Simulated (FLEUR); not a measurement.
Entries from a set of simulations; values are calculated unless marked as measured.

## Magnetic state of CeMg from several starts

Symmetry: Pm-3m, No. 221, cubic system. The conventional cell has a = 3.898 Å, b = 3.898 Å, c = 3.898 Å, α = 90.00°, β = 90.00°, γ = 90.00°. Ce has 8 Mg at 3.38 Å nearest. Mg has 8 Ce at 3.38 Å nearest. Farther neighbours are not listed.

```
Ce Mg
1.0
     3.89800    0.00000    0.00000
     0.00000    7.79600    0.00000
     0.00000    3.89800    3.89800
Ce Mg
2 2
Direct
  0.50000 0.00000 0.50000
  0.50000 0.50000 0.50000
  0.00000 0.00000 0.00000
  0.00000 0.50000 0.00000
```

```yaml
method: PBE with U = 6 eV on Ce f; all-electron FLAPW, Dirac cores, scalar-relativistic bands (and 1 further level or step)
program: FLEUR MaX-R8.1
settings_of_one_run: kmax 3.6 1/bohr, gmax 10.8 1/bohr, muffin tin radii Ce: 2.8, Mg: 2.8 bohr, lmax Ce: [10, 8], Mg: [10, 8], hist occupations, smearing width 0.05 eV, mixer Anderson, mixing 0.05, max iterations 130, stop 0.0001 me/bohr³, collinear spin, 6×3×6 k-mesh, double counting FLL, mesh matched on, seeded occupations whole cubic f orbitals, Hund's first rule, starting moments 1 -1 0 0 μB
cost: 4 runs, 11 min in all on 4 MPI ranks of Intel Xeon Platinum 8488C (Sapphire Rapids), shared host (the runs of this entry)
notes: Known weakness: open f shell state may not be lowest. The f shell was seeded by Hund’s rules, so the run need not end in the lowest state; crystal-field states that mix several m can carry less. Only 3 starts were tried; other patterns of signs, canted and longer-period orders were not.
lowest_state_found: antiferromagnetic (initial antiferro q=(0,1/2,1/2) +-)
largest_site_spin_moment: 1.05 μB
next_finished_state: ferromagnetic, 1.46 meV a seeded atom higher
orbital_moment_on_the_atom_of_largest_spin_along_its_spin_spin_orbit_run: -2.91 μB
spin_plus_orbital_moment: Ce 1.84 μB
```

The lowest state found is antiferromagnetic, reached from the start antiferro q=(0,1/2,1/2) +-, with moments up to 1.05 μB. The two lowest states lie so close that the mesh, the functional or spin–orbit coupling could swap them.

[Logs and program files are shortened in this print: banners, set-up blocks, solver, clock and traceback lines can be left out without a mark of their own.]

[Logs are printed without paths, hosts, clocks, repeated set-up lines and the standing remarks that a program may print on its own settings, such as how far it seeks lower states.]

[Hosts, paths, dates, database ids (printed as entryN), source tags and the programs' standing remarks are cut or masked in the printed files.]

[Where a cell is said to come from a database of computed structures, the database is the Materials Project.]
